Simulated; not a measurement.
Computed results, one entry a study.

**Al (Fm-3m, 1 atom in the cell): from the cell to its phonons**

It takes space group Fm-3m (No. 225, cubic). The conventional cell has a = 3.979 Å, b = 3.979 Å, c = 3.979 Å, α = 90.00°, β = 90.00°, γ = 90.00°. Nearest to Al lie 12 Al at 2.81 Å.

```yaml
method: DFT LDA, scalar-relativistic, plane waves, norm-conserving pseudopotentials
program: unnamed code
settings: cutoff 598.65 eV, 16×16×16 k-mesh, 4×4×4 q-mesh, Methfessel-Paxton occupations, smearing width 0.15 eV
cost: 1 run, 66 s in all on 4 threads of Arm Neoverse N1, shared host (the runs of this entry)
notes: The program’s warnings: eigensolver not converged. With no gap, or one that is small against the smearing, the frequencies hang on the k mesh and the smearing, most of all near Kohn anomalies. A phonon run warned that its eigensolver left some bands unconverged in a pass. These are harmonic frequencies at zero temperature: anharmonic shifts, linewidths and thermal expansion are left out.
space_group_within_0p01_a: Fm-3m
volume_per_atom: 15.7 Å³
electronic_character: no gap on this mesh
lowest_mode_on_the_q_mesh_acoustic_modes_at_gamma_apart: 115 cm⁻¹
highest_frequency_on_the_path_or_at_a_solved_wavevector: 337 cm⁻¹
zero_point_energy_per_atom: 40.1 meV
heat_capacity_at_300_k: 22.7 J/(mol atoms K)
vibrational_entropy_at_300_k: 26.5 J/(mol atoms K)
debye_temperature_second_moment: 418 K
imaginary_modes_on_the_4x4x4_q_mesh: none
```

The structure is a minimum as far as tested: no mode is imaginary at the 8 irreducible wavevectors of the 4×4×4 mesh, and the softest away from the acoustic zeros lies at 115 cm⁻¹. With no gap, or one that is small against the smearing, the frequencies hang on the k mesh and the smearing, most of all near Kohn anomalies.

[Logs are printed without paths, hosts, clocks, repeated set-up lines and the standing remarks that a program may print on its own settings, such as how far it seeks lower states.]

[Hosts, paths, dates, database ids (printed as entryN), source tags and the programs' standing remarks are cut or masked in the printed files.]
